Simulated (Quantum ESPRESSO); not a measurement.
# Near-edge structure at the In K edge of InHO2 (Pmn2_1)

What does one-electron theory with a core hole give for the In K edge of InHO2 (Pmn2_1)?

Method: X-ray absorption near-edge structure, plane-wave PAW LDA, one-electron final states by a Lanczos continued fraction, in Quantum ESPRESSO 7.5.

## (1) Set-up

The structure is orthorhombic, space group Pmn2_1 (No. 31). The conventional cell has a = 3.270 Å, b = 4.560 Å, c = 5.260 Å, α = 90.00°, β = 90.00°, γ = 90.00°. In has 6 O at 2.14 to 2.22 Å nearest. O has 1 H at 1.47 Å and 3 In at 2.14 Å nearest. O has 1 H at 1.08 Å and 3 In at 2.20 to 2.22 Å nearest. H has 1 O at 1.08 Å nearest. Farther neighbours and most contacts between anions are not listed.

## (2) Ground state of the crystal

A plain self-consistent run shows whether there is a gap, which decides the set-up of the core-hole run.

The PAW data sets are made with ld1.x, with reconstruction data.

Contents of scf.in:

```
&control
   calculation='scf', prefix='x', pseudo_dir='../pp', outdir='tmp', tprnfor=.true.
/
&system
   ibrav=0, nat=8, ntyp=4, nbnd=32
   ecutwfc=47, ecutrho=360
   occupations='smearing', smearing='mv', degauss=0.015
/
&electrons
   conv_thr=8.0e-08, electron_maxstep=120
   mixing_beta=0.5
/
ATOMIC_SPECIES
In3 1.0 In.lda-dn-kjpaw.UPF
In 1.0 In.lda-dn-kjpaw.UPF
O 1.0 O.lda-n-kjpaw.UPF
H 1.0 H.lda-n-kjpaw.UPF
CELL_PARAMETERS angstrom
  3.27000000 0.00000000 0.00000000
  0.00000000 4.56000000 0.00000000
  0.00000000 0.00000000 5.26000000
ATOMIC_POSITIONS crystal
In3  0.50000000 0.26438000 0.50000000
In   0.00000000 0.73562000 0.00000000
O    0.50000000 0.47800000 0.13800000
O    0.00000000 0.52200000 0.63800000
O    0.50000000 0.01800000 0.86400000
O    0.00000000 0.98200000 0.36400000
H    0.50000000 0.21300000 0.98000000
H    0.00000000 0.78700000 0.48000000
K_POINTS automatic
8 6 5 0 0 0
```

On the command line:

```console
$ OMP_NUM_THREADS=1 mpirun --oversubscribe --bind-to none -np 4 pw.x -nk 4 -in scf.in > scf.out
```

Log:

```text
     [... banner and references ...]
using ibrav=0 with symmetry is DISCOURAGED, use correct ibrav instead

     G-vector sticks info
     --------------------

     Using Slab Decomposition

     bravais-lattice index     =            0
     lattice parameter (alat)  =       6.1794  a.u.
     unit-cell volume          =     529.2915 (a.u.)^3
     number of atoms/cell      =            8
     number of atomic types    =            4
     number of electrons       =        52.00
     number of Kohn-Sham states=           32
     kinetic-energy cutoff     =      47.0000  Ry
     charge density cutoff     =     360.0000  Ry
     scf convergence threshold =      8.0E-08
     mixing beta               =       0.5000
     number of iterations used =            8  plain     mixing
     Exchange-correlation= SLA  PZ   NOGX NOGC
                           (   1   1   0   0   0   0   0)

     celldm(1)=   6.179404  celldm(2)=   0.000000  celldm(3)=   0.000000
     celldm(4)=   0.000000  celldm(5)=   0.000000  celldm(6)=   0.000000

     crystal axes: (cart. coord. in units of alat)
               a(1) = (   1.000000   0.000000   0.000000 )
               a(2) = (   0.000000   1.394495   0.000000 )
               a(3) = (   0.000000   0.000000   1.608563 )

     reciprocal axes: (cart. coord. in units 2 pi/alat)
               b(1) = (  1.000000  0.000000  0.000000 )
               b(2) = (  0.000000  0.717105  0.000000 )
               b(3) = (  0.000000  0.000000  0.621673 )

     PseudoPot. #1 for In:     Pseudo is Projector augmented-wave + core cor, Zval = 13.0

     PseudoPot. #2 for In:     Pseudo is Projector augmented-wave + core cor, Zval = 13.0

     ../pp/O.lda-n-kjpaw.UPF
     Pseudo is Projector augmented-wave + core cor, Zval =  6.0
     Shape of augmentation charge: PSQ
     Using radial grid of 1095 points,  4 beta functions with:
                l(1) =   0
                l(2) =   0
                l(3) =   1
                l(4) =   1
     Q(r) pseudized with 0 coefficients

     ../pp/H.lda-n-kjpaw.UPF
     Pseudo is Projector augmented-wave, Zval =  1.0
     Shape of augmentation charge: PSQ
     Using radial grid of  929 points,  2 beta functions with:
                l(1) =   0
                l(2) =   0
     Q(r) pseudized with 0 coefficients

     atomic species   valence    mass     pseudopotential
     In3              13.00     1.00000     In( 1.00)
     In               13.00     1.00000     In( 1.00)
     O                 6.00     1.00000     O ( 1.00)
     H                 1.00     1.00000     H ( 1.00)

      2 Sym. Ops. (no inversion) found

   Cartesian axes

     site n.     atom                  positions (alat units)
         1        In3    tau(   1) = (   0.5000000   0.3686767   0.8042813  )
         2        In     tau(   2) = (   0.0000000   1.0258187   0.0000000  )
         3        O      tau(   3) = (   0.5000000   0.6665688   0.2219817  )
         4        O      tau(   4) = (   0.0000000   0.7279266   1.0262630  )
         5        O      tau(   5) = (   0.5000000   0.0251009   1.3897982  )
         6        O      tau(   6) = (   0.0000000   1.3693945   0.5855168  )
         7        H      tau(   7) = (   0.5000000   0.2970275   1.5763914  )
         8        H      tau(   8) = (   0.0000000   1.0974679   0.7721101  )

     number of k points=    80  Marzari-Vanderbilt smearing, width (Ry)=  0.0150
                       cart. coord. in units 2pi/alat
        k(    1) = (   0.0000000   0.0000000   0.0000000), wk =   0.0083333
        k(    2) = (   0.0000000   0.0000000   0.1243346), wk =   0.0166667
        k(    3) = (   0.0000000   0.0000000   0.2486692), wk =   0.0166667
        k(    4) = (   0.0000000   0.1195175   0.0000000), wk =   0.0166667
        k(    5) = (   0.0000000   0.1195175   0.1243346), wk =   0.0166667
[...]
starting charge      51.9945, renormalised to      52.0000
     Starting wfcs are   36 randomized atomic wfcs
     Checking if some PAW data can be deallocated...

     per-process dynamical memory:    79.6 Mb

     Self-consistent Calculation

     iteration #  1     ecut=    47.00 Ry     beta= 0.50
     Davidson diagonalization with overlap
     ethr =  1.00E-02,  avg # of iterations =  3.1

     total energy              =    -965.54623554 Ry
     estimated scf accuracy    <       1.57903746 Ry

     iteration #  2     ecut=    47.00 Ry     beta= 0.50
     Davidson diagonalization with overlap
     ethr =  3.04E-03,  avg # of iterations =  3.4

     total energy              =    -966.11001580 Ry
     estimated scf accuracy    <       0.31140793 Ry

     iteration #  3     ecut=    47.00 Ry     beta= 0.50
     Davidson diagonalization with overlap
     ethr =  5.99E-04,  avg # of iterations =  2.0

     total energy              =    -966.15879836 Ry
     estimated scf accuracy    <       0.03228633 Ry

     iteration #  4     ecut=    47.00 Ry     beta= 0.50
     Davidson diagonalization with overlap
     c_bands:  1 eigenvalues not converged
     c_bands:  1 eigenvalues not converged
     ethr =  6.21E-05,  avg # of iterations =  9.7

     total energy              =    -966.17062225 Ry
     estimated scf accuracy    <       0.00435315 Ry

     iteration #  5     ecut=    47.00 Ry     beta= 0.50
     Davidson diagonalization with overlap
     c_bands:  1 eigenvalues not converged
     ethr =  8.37E-06,  avg # of iterations =  8.2

     total energy              =    -966.17103811 Ry
     estimated scf accuracy    <       0.00184823 Ry

[...]
total energy              =    -966.17103402 Ry
[...]
total energy              =    -966.17118946 Ry
[...]
total energy              =    -966.17120406 Ry
[...]
iteration #  9     ecut=    47.00 Ry     beta= 0.50
     Davidson diagonalization with overlap
     ethr =  8.84E-08,  avg # of iterations =  4.2

     total energy              =    -966.17123011 Ry
     estimated scf accuracy    <       0.00000352 Ry

     iteration # 10     ecut=    47.00 Ry     beta= 0.50
     Davidson diagonalization with overlap
     ethr =  6.77E-09,  avg # of iterations =  2.1

     total energy              =    -966.17123040 Ry
     estimated scf accuracy    <       0.00000050 Ry

     iteration # 11     ecut=    47.00 Ry     beta= 0.50
     Davidson diagonalization with overlap
     ethr =  9.69E-10,  avg # of iterations =  4.0

     End of self-consistent calculation

          k = 0.0000 0.0000 0.0000 (  2903 PWs)   bands (ev):

   -10.9810 -10.2891  -8.6070  -8.5715  -5.0216  -4.7733  -4.6984  -4.6972
    -4.6836  -4.4757  -4.3818  -4.3753  -4.3293  -3.6100   1.1338   2.3510
     2.7954   3.6605   4.7818   4.9893   6.1346   6.6989   6.9365   7.2835
     7.2840   7.3030   9.3248  14.1584  14.3169  15.4402  18.2454  18.6768

     [... bands of 79 further k-points ...]

     the Fermi energy is     8.4085 ev

!    total energy              =    -966.17123062 Ry
     total all-electron energy =    -24107.272982 Ry
     estimated scf accuracy    <       0.00000006 Ry
     smearing contrib. (-TS)   =       0.00000000 Ry
     internal energy E=F+TS    =    -966.17123062 Ry

     The total energy is F=E-TS. E is the sum of the following terms:
     one-electron contribution =     -90.45886699 Ry
     hartree contribution      =      90.20551560 Ry
     xc contribution           =    -122.16775295 Ry
     ewald contribution        =    -282.83624125 Ry
     one-center paw contrib.   =    -560.91388502 Ry

     convergence has been achieved in  11 iterations

     Forces acting on atoms (cartesian axes, Ry/au):

     atom    1 type  1   force =     0.00000000    0.00557841   -0.00099643
     atom    2 type  2   force =     0.00000000   -0.00556809   -0.00100757
     atom    3 type  3   force =     0.00000000   -0.00850660   -0.00789840
     atom    4 type  3   force =     0.00000000    0.00850465   -0.00789667
     atom    5 type  3   force =     0.00000000    0.01387991    0.00434609
     atom    6 type  3   force =     0.00000000   -0.01388425    0.00434573
     atom    7 type  4   force =     0.00000000   -0.00247051    0.00455312
     atom    8 type  4   force =     0.00000000    0.00246648    0.00455414

     Total force =     0.028468     Total SCF correction =     0.000186

     XML data file, charge density, pseudopotentials, collected wavefunctions

=------------------------------------------------------------------------------=
   JOB DONE.
=------------------------------------------------------------------------------=
```

Elapsed: 34 s, on 4 MPI ranks of Intel Xeon Platinum 8488C (Sapphire Rapids), shared host; peak memory 0.16 GiB; 2.3 min of CPU time.

Absorbing atoms carry a label of their own (element plus a letter or digit), as the spectrum program needs them as separate species.

The mesh shows a gap of 2.02 eV, so the hole is first treated in a charged cell, without the excited electron.

## (3) Spectrum without a core hole, In atom 1

Without a hole the spectrum is the empty density of states of the right symmetry on the absorber, weighted by matrix elements. It needs only the small cell and serves as the baseline.

The absorber has 3 O at 2.14 Å, 2 O at 2.20 Å and 1 O at 2.22 Å (distorted octahedral, site symmetry m).

Contents of xspectra.in:

```
&input_xspectra
   calculation='xanes_dipole', edge='K'
   prefix='x', outdir='tmp', xiabs=1, xe0=8.3139
   xonly_plot=.false., x_save_file='xanes.sav'
   xniter=3000, xcheck_conv=20, xerror=0.005
   xcoordcrys=.false., xepsilon(1)=1, xepsilon(2)=0, xepsilon(3)=0
/
&plot
   xnepoint=501, xemin=-10, xemax=70, terminator=.true., cut_occ_states=.true.
   xgamma=0.4
/
&pseudos
   filecore='../In.wfc'
/
&cut_occ
   cut_desmooth=0.1, cut_stepl=0.05, cut_stepu=0.05, cut_ierror=1e-5
/
6 4 4 0 0 0
```

On the command line:

```console
$ OMP_NUM_THREADS=1 mpirun --oversubscribe --bind-to none -np 4 xspectra.x -nk 4 -in xspectra.in > xspectra.out
```

Log:

```text
     [... banner and references ...]
Reading input_file

     calculation: xanes_dipole

     xepsilon  [cartesian coordinates]:   1.000000   0.000000   0.000000

     xonly_plot: FALSE
        => complete calculation: Lanczos + spectrum plot

     filecore (core-wavefunction file): ../In.wfc

     main plot parameters:
        cut_occ_states: TRUE
        gamma_mode:  constant
        -> using xgamma [eV]:  0.40
        xemin [eV]: -10.00
        xemax [eV]:  70.00
        xnepoint:  501
        xe0 [eV]:   8.313900 (energy zero read in input file)

[...]
x_save_file name:
     ->  xanes.sav
     x_save_file version:  2

     ... End STEP 1 ...

     ... Begin STEP 2 ...

     The spectrum is calculated using the following parameters:
        xe0 [eV]:    8.3139
        the occupied states are elimintate from the spectrum
        xemin [eV]: -10.00
        xemax [eV]:  70.00
        xnepoint:  501
        constant broadening parameter [eV]:    0.400
        Core level energy [eV]: -0.2794E+05
         (from electron binding energy of neutral atoms in X-ray data booklet)

     Cross-section successfully written in xanes.dat

     ... End STEP 2 ...

                                END JOB XSpectra
```

Run time: 76 s. Hardware: 4 MPI ranks; peak memory 0.12 GiB; 5 min of CPU time.

The core hole lives too briefly for so narrow a line (tabulated full width 7.9 eV). The run keeps xgamma small, and the tables are broadened afterwards: Lorentzian half width 3.96 eV (not a setting of the program: the run's 0.4 eV curve was folded afterwards with a further Lorentzian).

The In K spectrum, In atom 1, no core hole (energy from the lowest empty level; intensity scaled to a mean of 1 over the first 20 eV; folded afterwards to Lorentzian half width 3.96 eV; the points at xe0, where the cut of filled states can leave a spike, are interpolated; polarised curves are means over the symmetry-equivalent atoms):

```csv
E (eV),isotropic,ε ∥ x,ε ∥ y,ε ∥ z
-2.0,0.23,0.21,0.24,0.23
-1.5,0.24,0.23,0.26,0.25
-1.0,0.26,0.25,0.28,0.27
-0.5,0.29,0.27,0.30,0.29
0.0,0.31,0.29,0.33,0.31
0.5,0.34,0.31,0.36,0.34
1.0,0.37,0.34,0.39,0.37
1.5,0.40,0.37,0.43,0.41
2.0,0.44,0.41,0.48,0.45
2.5,0.49,0.44,0.53,0.49
3.0,0.54,0.49,0.58,0.54
3.5,0.59,0.54,0.64,0.60
4.0,0.65,0.59,0.71,0.66
4.5,0.72,0.65,0.77,0.73
5.0,0.78,0.71,0.84,0.80
5.5,0.85,0.78,0.91,0.87
6.0,0.92,0.85,0.98,0.94
6.5,1.00,0.93,1.04,1.02
7.0,1.07,1.01,1.10,1.09
7.5,1.13,1.09,1.15,1.16
8.0,1.20,1.18,1.20,1.22
8.5,1.26,1.26,1.24,1.27
9.0,1.31,1.33,1.28,1.31
9.5,1.35,1.40,1.31,1.33
10.0,1.37,1.45,1.33,1.34
10.5,1.39,1.49,1.34,1.34
11.0,1.39,1.51,1.34,1.34
11.5,1.39,1.51,1.33,1.32
12.0,1.37,1.49,1.31,1.31
12.5,1.34,1.45,1.28,1.29
13.0,1.31,1.40,1.26,1.28
13.5,1.28,1.35,1.22,1.26
14.0,1.24,1.29,1.19,1.24
14.5,1.21,1.24,1.16,1.22
15.0,1.17,1.19,1.13,1.20
15.5,1.14,1.14,1.11,1.18
16.0,1.12,1.11,1.08,1.16
16.5,1.09,1.07,1.06,1.14
17.0,1.07,1.05,1.04,1.12
17.5,1.05,1.03,1.03,1.10
18.0,1.04,1.02,1.01,1.08
18.5,1.02,1.01,1.00,1.06
19.0,1.01,1.00,0.99,1.04
19.5,1.00,1.00,0.98,1.02
20.0,0.99,0.99,0.97,1.00
20.5,0.98,0.99,0.96,0.98
21.0,0.97,0.98,0.96,0.96
21.5,0.96,0.98,0.96,0.95
22.0,0.95,0.97,0.96,0.93
22.5,0.95,0.97,0.96,0.92
23.0,0.94,0.96,0.96,0.91
23.5,0.94,0.96,0.96,0.90
24.0,0.94,0.95,0.96,0.89
24.5,0.93,0.95,0.96,0.89
25.0,0.93,0.95,0.96,0.89
25.5,0.93,0.95,0.97,0.89
26.0,0.93,0.94,0.96,0.89
26.5,0.93,0.94,0.96,0.89
27.0,0.93,0.93,0.96,0.89
27.5,0.92,0.92,0.95,0.89
28.0,0.91,0.91,0.95,0.88
28.5,0.90,0.89,0.94,0.88
29.0,0.89,0.87,0.93,0.88
29.5,0.88,0.86,0.92,0.88
30.0,0.87,0.84,0.91,0.87
30.5,0.87,0.83,0.90,0.87
31.0,0.86,0.82,0.89,0.87
31.5,0.85,0.82,0.88,0.87
32.0,0.85,0.81,0.87,0.86
```

Main maxima below 30 eV (height): 10.9 eV (1.39). A K edge sees empty p states on the absorber.

## (4) Supercell without a hole, the energy reference

The photon energy needs a difference of total energies, so the cell and mesh of the coming hole run are first run without a hole.

Contents of scf.in:

```
&control
   calculation='scf', prefix='x', pseudo_dir='../pp', outdir='tmp', tprnfor=.true.
/
&system
   ibrav=0, nat=16, ntyp=3, nbnd=56
   ecutwfc=47, ecutrho=360
   occupations='fixed'
/
&electrons
   conv_thr=1.6e-07, electron_maxstep=120
   mixing_beta=0.5
/
ATOMIC_SPECIES
In 1.0 In.lda-dn-kjpaw.UPF
O 1.0 O.lda-n-kjpaw.UPF
H 1.0 H.lda-n-kjpaw.UPF
CELL_PARAMETERS angstrom
  -3.27000000 4.56000000 0.00000000
  -3.27000000 -4.56000000 0.00000000
  3.27000000 0.00000000 5.26000000
ATOMIC_POSITIONS crystal
In   0.13219000 0.86781000 0.50000000
In   0.63219000 0.36781000 0.50000000
In   0.36781000 0.63219000 0.00000000
In   0.86781000 0.13219000 0.00000000
O    0.05800000 0.58000000 0.13800000
O    0.55800000 0.08000000 0.13800000
O    0.58000000 0.05800000 0.63800000
O    0.08000000 0.55800000 0.63800000
O    0.19100000 0.17300000 0.86400000
O    0.69100000 0.67300000 0.86400000
O    0.67300000 0.69100000 0.36400000
O    0.17300000 0.19100000 0.36400000
H    0.34650000 0.13350000 0.98000000
H    0.84650000 0.63350000 0.98000000
H    0.63350000 0.84650000 0.48000000
H    0.13350000 0.34650000 0.48000000
K_POINTS automatic
4 4 4 0 0 0
```

On the command line:

```console
$ OMP_NUM_THREADS=1 mpirun --oversubscribe --bind-to none -np 4 pw.x -nk 4 -in scf.in > scf.out
```

Log:

```text
     [... banner and references ...]
[banner, memory and clock lines left out]
Found identity + ( -0.5000  0.5000  0.0000) symmetry
     This is a supercell, fractional translations are disabled
     using ibrav=0 with symmetry is DISCOURAGED, use correct ibrav instead

     G-vector sticks info

     bravais-lattice index     =            0
     lattice parameter (alat)  =      10.6038  a.u.
     unit-cell volume          =    1058.5831 (a.u.)^3
     number of atoms/cell      =           16
[...]
Forces acting on atoms (cartesian axes, Ry/au):

     atom    1 type  1   force =     0.00000058    0.00559398   -0.00098826
     atom    2 type  1   force =    -0.00000058    0.00559398   -0.00098826
     atom    3 type  1   force =     0.00000000   -0.00559452   -0.00098777
[...]
atom   15 type  3   force =    -0.00000000    0.00248035    0.00454179
     atom   16 type  3   force =     0.00000000    0.00248100    0.00454128

     Total force =     0.040297     Total SCF correction =     0.000041

     XML data file, charge density, pseudopotentials, collected wavefunctions
[key lines of the parts left out:]
!    total energy              =   -1932.34242585 Ry
convergence has been achieved in  16 iterations
```

Run time: 74 s. Hardware: 4 MPI ranks; peak memory 0.26 GiB.

Reference energy: -655992.316 eV with the cores included.

(Part 1 of 4 ends here.)

[Banner, clock and machine lines of the logs are left out without a mark of their own.]

[Logs are printed without paths, hosts, clocks, repeated set-up lines and the standing remarks that a program may print on its own settings, such as how far it seeks lower states.]

[Hosts, paths, dates, database ids (printed as entryN), source tags and the programs' standing remarks are cut or masked in the printed files.]

[Lists of maxima count a maximum above −3 eV only where it reaches 4 % of the highest in the window and stands out from its surroundings by 2 % of it (1.5 % where it reaches 55 %); shoulders and weaker maxima are passed over, and of the rest the first, up to two pre-edge ones and the few strongest are named.]
